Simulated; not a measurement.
# Sn2S3 (Ottemannite): converging the G0W0 gap

Wanted: a G0W0 gap for Sn2S3 (Ottemannite) that is converged in bands and cutoff, or an estimate of the limit.

Program: an electronic-structure code. Level of theory: G0W0 on r2SCAN, plane waves, PAW. Results are calculated unless marked as measured.

This is a report of a sequence of runs, with most program output left out.

## (1) The starting structure

The structure is orthorhombic, space group Pnma (No. 62). The conventional cell has a = 8.878 Å, b = 3.751 Å, c = 14.020 Å, α = 90.00°, β = 90.00°, γ = 90.00°. Nearest to Sn lie 6 S at 2.50 to 2.60 Å. Nearest to Sn lie 4 S at 2.65 to 3.14 Å. Nearest to S lie 4 Sn at 2.57 to 3.14 Å. Nearest to S lie 3 Sn at 2.56 to 2.77 Å. S has 3 Sn at 2.50 to 2.65 Å nearest. Farther neighbours and most contacts between anions are not listed.

The cell and positions come from the Crystallography Open Database and are kept as given unless a step says otherwise. The default PAW set here is soft_2. Its files were made with PBE.

## (2) 148 empty bands, screening to 27 eV

Now the one-shot GW correction: screening in the RPA, then the self-energy of the levels asked for.

Input file input.yaml:

```yaml
crystal:
  lattice:
    - [8.878, 0.0, 0.0]
    - [0.0, 3.751, 0.0]
    - [0.0, 0.0, 14.02]
  atoms:
    - { symbol: Sn, position: [0.16494, 0.25, 0.05195] }
    - { symbol: Sn, position: [0.33506, 0.75, 0.55195] }
    - { symbol: Sn, position: [0.66494, 0.25, 0.44805] }
    - { symbol: Sn, position: [0.83506, 0.75, 0.94805] }
    - { symbol: Sn, position: [0.48509, 0.75, 0.16936] }
    - { symbol: Sn, position: [0.01491, 0.25, 0.66936] }
    - { symbol: Sn, position: [0.98509, 0.75, 0.33064] }
    - { symbol: Sn, position: [0.51491, 0.25, 0.83064] }
    - { symbol: S, position: [0.98047, 0.75, 0.1064] }
    - { symbol: S, position: [0.51953, 0.25, 0.6064] }
    - { symbol: S, position: [0.48047, 0.75, 0.3936] }
    - { symbol: S, position: [0.01953, 0.25, 0.8936] }
    - { symbol: S, position: [0.33879, 0.75, 0.99524] }
    - { symbol: S, position: [0.16121, 0.25, 0.49524] }
    - { symbol: S, position: [0.83879, 0.75, 0.50476] }
    - { symbol: S, position: [0.66121, 0.25, 0.00476] }
    - { symbol: S, position: [0.28631, 0.25, 0.21246] }
    - { symbol: S, position: [0.21369, 0.75, 0.71246] }
    - { symbol: S, position: [0.78631, 0.25, 0.28754] }
    - { symbol: S, position: [0.71369, 0.75, 0.78754] }
kpoints:
  mp_grid: { grid: [2, 4, 2] }
hamiltonian:
  xc: r2scan
scf:
  occupations: { method: fixed }
gw:
  n_empty_bands: 148
  ecut_chi: 27
  qp_bands: [v4, c4]
  qp_kpoints: band_edges
  screening: { model: contour_deformation }
```

Launch:

```sh
dft run input.yaml --threads 24 --pin off --max-ram 82944MiB --backend cuda --events-out ev --progress --plain --runs-dir out --devices 1 --max-vram 78GiB
```

Run time: 11 s. Hardware: 1 × NVIDIA GB200 (shared by 2 runs) with 24 threads of Arm Neoverse V2, shared host; peak memory 3.3 GiB.

Numbers from this step:

| Item | Value |
| --- | --- |
| bands summed | 240 |
| RPA ε∞ on this mesh (eigenvalues) | 8.261, 8.264, 8.521 |
| plane waves in the screening matrix | 151 |
| q-points in the mesh | 16 |
| G0W0 gap on the mesh | 1.370 eV |
| k of the valence top | 0, 0, 0 |
| k of the conduction bottom | 0, 0, -0.5 |
| starting gap on the mesh | 0.8819 eV |
| Z at the valence top | 0.7754 |
| Z at the conduction bottom | 0.7906 |
| least direct G0W0 gap on the computed points | 1.402 eV |

The gap on the mesh goes from 0.88 eV to 1.37 eV, a correction of +0.49 eV, though a band edge has moved to another state.

## (3) 420 empty bands, screening to 54 eV

Bands and screening cutoff are moved together, since each hides the error of the other.

input.yaml: that of step 2 with these lines changed.

```diff
@@ -33,4 +33,4 @@
 gw:
-  n_empty_bands: 148
-  ecut_chi: 27
+  n_empty_bands: 420
+  ecut_chi: 54
   qp_bands: [v4, c4]
```

It took 18 s on 1 × NVIDIA GB200 (shared by 2 runs) with 24 threads; peak memory 5.1 GiB.

Numbers from this step:

| Item | Value |
| --- | --- |
| bands summed | 512 |
| RPA ε∞ on this mesh (eigenvalues) | 8.264, 8.282, 8.516 |
| plane waves in the screening matrix | 423 |
| q-points in the mesh | 16 |
| G0W0 gap on the mesh | 1.392 eV |
| k of the valence top | 0, 0, 0 |
| k of the conduction bottom | 0, 0, -0.5 |
| starting gap on the mesh | 0.8819 eV |
| Z at the valence top | 0.7678 |
| Z at the conduction bottom | 0.7838 |
| least direct G0W0 gap on the computed points | 1.415 eV |

Against the run with 2×4×2 mesh, 148 empty bands, screening to 27 eV, the gap moves by +0.02 eV.

## (4) 905 empty bands, screening to 90 eV

input.yaml: that of step 3 with these lines changed.

```diff
@@ -33,4 +33,4 @@
 gw:
-  n_empty_bands: 420
-  ecut_chi: 54
+  n_empty_bands: 905
+  ecut_chi: 90.0
   qp_bands: [v4, c4]
```

The job ended after 37 s (1 × NVIDIA GB200 (shared by 2 runs) with 24 threads; peak memory 8.4 GiB; 2 min of CPU time).

Numbers from this step:

```yaml
bands_summed: 997
rpa_eps_infinity_on_this_mesh_eigenvalues: 8.216, 8.223, 8.425
plane_waves_in_the_screening_matrix: 885
g0w0_gap_on_the_mesh: 1.422 eV
k_of_the_valence_top: 0, 0, 0
k_of_the_conduction_bottom: 0, -0.5, -0.5
starting_gap_on_the_mesh: 0.8819 eV
least_direct_g0w0_gap_on_the_computed_points: 1.438 eV
```

Against the run with 2×4×2 mesh, 420 empty bands, screening to 54 eV, the gap moves by +0.03 eV.

## (5) Changing the k mesh: 2×4×1 mesh, 420 empty bands, screening to 54 eV

A second mesh at equal bands and cutoff isolates the sampling error. Bands and cutoff differ from the step before, so it is read against an earlier run that matches them.

input.yaml: that of step 4 with these lines changed.

```diff
@@ -27,3 +27,3 @@
 kpoints:
-  mp_grid: { grid: [2, 4, 2] }
+  mp_grid: { grid: [2, 4, 1] }
 hamiltonian:
@@ -33,4 +33,4 @@
 gw:
-  n_empty_bands: 905
-  ecut_chi: 90.0
+  n_empty_bands: 420
+  ecut_chi: 54
   qp_bands: [v4, c4]
```

It took 7 s on 1 × NVIDIA GB200 (shared by 2 runs) with 24 threads; peak memory 3.3 GiB; 27 s of CPU time.

This step gave:

```yaml
bands_summed: 512
rpa_eps_infinity_on_this_mesh_eigenvalues: 7.881, 8.112, 8.439
plane_waves_in_the_screening_matrix: 423
g0w0_gap_on_the_mesh: 1.561 eV
k_of_the_valence_top: 0, 0, 0
k_of_the_conduction_bottom: -0.5, 0, 0
starting_gap_on_the_mesh: 1.024 eV
least_direct_g0w0_gap_on_the_computed_points: 1.636 eV
```

Against the run with 2×4×2 mesh, 420 empty bands, screening to 54 eV, the gap moves by +0.17 eV, while the start moved by +0.14 eV. A band edge is found at another k point on this mesh.

## (6) Changing the frequency model: 2×4×2 mesh, 420 empty bands, screening to 54 eV, plasmon pole

A plasmon pole stands in for the full frequency dependence of the screening; this run shows what that costs in accuracy.

input.yaml: that of step 5 with these lines changed.

```diff
@@ -27,3 +27,3 @@
 kpoints:
-  mp_grid: { grid: [2, 4, 1] }
+  mp_grid: { grid: [2, 4, 2] }
 hamiltonian:
@@ -37,2 +37,2 @@
   qp_kpoints: band_edges
-  screening: { model: contour_deformation }
+  screening: { model: godby_needs }
```

Run time: 20 s. Hardware: 1 × NVIDIA GB200 (shared by 2 runs) with 24 threads; peak memory 5.1 GiB; 2.3 min of CPU time.

Numbers from this step:

```yaml
bands_summed: 512
plasmon_pole_fit_frequency: 23.31 eV
rpa_eps_infinity_on_this_mesh_eigenvalues: 8.264, 8.282, 8.516
plane_waves_in_the_screening_matrix: 423
g0w0_gap_on_the_mesh: 1.392 eV
k_of_the_valence_top: 0, 0, 0
k_of_the_conduction_bottom: 0, 0, -0.5
starting_gap_on_the_mesh: 0.8819 eV
least_direct_g0w0_gap_on_the_computed_points: 1.421 eV
```

Against the run with 2×4×2 mesh, 420 empty bands, screening to 54 eV, the gap moves by −0.001 eV.

## (7) Changing the files: 2×4×2 mesh, 420 empty bands, screening to 54 eV, hard PAW files

Other atomic data (hard PAW) test the pseudisation: the cutoff goes from 500 to 640 eV and the valence electrons from 184 to 248, which opens shells that were frozen.

input.yaml: that of step 6 with these lines changed.

```diff
@@ -30,2 +30,3 @@
   xc: r2scan
+  pseudopotentials: { kind: paw, source: dft }
 scf:
@@ -37,2 +38,2 @@
   qp_kpoints: band_edges
-  screening: { model: godby_needs }
+  screening: { model: contour_deformation }
```

Wall time 29 s (1 × NVIDIA GB200 (shared by 2 runs) with 24 threads); peak memory 7.3 GiB; 93 s of CPU time.

Numbers from this step:

- bands summed: 544
- RPA ε∞ on this mesh (eigenvalues): 8.254, 8.272, 8.510
- plane waves in the screening matrix: 423
- G0W0 gap on the mesh: 1.394 eV
- k of the valence top: 0, 0, 0
- k of the conduction bottom: 0, 0, -0.5
- starting gap on the mesh: 0.8841 eV
- least direct G0W0 gap on the computed points: 1.418 eV

Against the run with 2×4×2 mesh, 420 empty bands, screening to 54 eV, the gap moves by +0.002 eV.

## (8) The runs together

Times are wall times on 1 × NVIDIA GB200 (shared by 2 runs) with 24 threads of Arm Neoverse V2, shared host, good to a factor of about two.

| mesh | files | frequency | bands summed | cutoff (eV) | start (eV) | G0W0 (eV) | time | host memory (GiB) |
| --- | --- | --- | --- | --- | --- | --- | --- | --- |
| 2×4×2 | default PAW | contour deformation | 240 | 27 | 0.882 | 1.370 | 11 s | 3.3 |
| 2×4×2 | default PAW | contour deformation | 512 | 54 | 0.882 | 1.392 | 18 s | 5.1 |
| 2×4×2 | default PAW | contour deformation | 997 | 90 | 0.882 | 1.422 | 37 s | 8.4 |
| 2×4×1 | default PAW | contour deformation | 512 | 54 | 1.024 | 1.561 | 7 s | 3.3 |
| 2×4×2 | default PAW | plasmon pole | 512 | 54 | 0.882 | 1.392 | 20 s | 5.1 |
| 2×4×2 | hard PAW | contour deformation | 544 | 54 | 0.884 | 1.394 | 29 s | 7.3 |

How the two edges are built up, in eV (the quasiparticle level is the starting level plus Σx plus Σc less Vxc):

| run | edge | start | Σx | Σc | Vxc | Z | QP |
| --- | --- | --- | --- | --- | --- | --- | --- |
| 240 bands | valence top | 7.53 | -17.15 | 1.96 | -15.74 | 0.78 | 8.08 |
| 240 bands | conduction bottom | 8.45 | -10.58 | -2.50 | -14.08 | 0.79 | 9.45 |
| 512 bands | valence top | 7.53 | -17.15 | 1.52 | -15.74 | 0.77 | 7.64 |
| 512 bands | conduction bottom | 8.45 | -10.58 | -2.92 | -14.08 | 0.78 | 9.03 |
| 997 bands | valence top | 7.53 | -17.15 | 1.21 | -15.74 | 0.76 | 7.33 |
| 997 bands | conduction bottom | 8.42 | -10.68 | -3.18 | -14.19 | 0.78 | 8.75 |

 Where G0W0 reorders the edges (240 bands and 512 bands), the two states listed lie further apart at the start than the starting gap.

## (9) Outcome

| Property | Result |
| --- | --- |
| 240 bands, 27 eV | 1.370 eV |
| 512 bands, 54 eV | 1.392 eV |
| 997 bands, 90 eV | 1.422 eV |
| mesh and start | 2×4×2, r2SCAN |

What this shows: From 240 to 997 bands the gap moves by +0.05 eV while the time grows 3.4-fold. The states at the edges change along the series or lie close to crossing, so no limit is drawn from it. On the 2×4×1 mesh in place of 2×4×2 the gap differs by +0.17 eV, of which +0.14 eV is already in the start. The plasmon-pole model gives −0.001 eV against contour deformation, 0 % of the correction, and saved no time in this program. Hard PAW files move the gap by +0.002 eV at equal bands and cutoff, +0.002 eV of it in the start. The 2×4×2 mesh misses a band edge: over a band path and its finer mesh (run apart) the r2SCAN gap is 0.83 eV, so the G0W0 gap over the zone may lie about 0.05 eV below its value on the mesh. The 2×4×2 mesh is coarse for this cell (its supercell is 15 Å along the shortest edge). The RPA ε∞ on it, from the r2SCAN start, is 8.22 and 8.42; such meshes misread the long-range screening, most where the gap is narrow. The many-body steps are scalar-relativistic: spin-orbit coupling is not in them.

[Paths, hosts, dates, memory and timing lines, banners, echoed tables and standing remarks are left out of the program output.]

[Logs are printed without paths, hosts, clocks, repeated set-up lines and the standing remarks that a program may print on its own settings, such as how far it seeks lower states.]

[Runs of the session that timed out or met a known fault of the program may be left out.]

[Cells called generated may have been cut or substituted from an entry of the Crystallography Open Database or the Materials Project.]

[Hosts, paths, dates, database ids (printed as entryN), source tags and the programs' standing remarks are cut or masked in the printed files.]
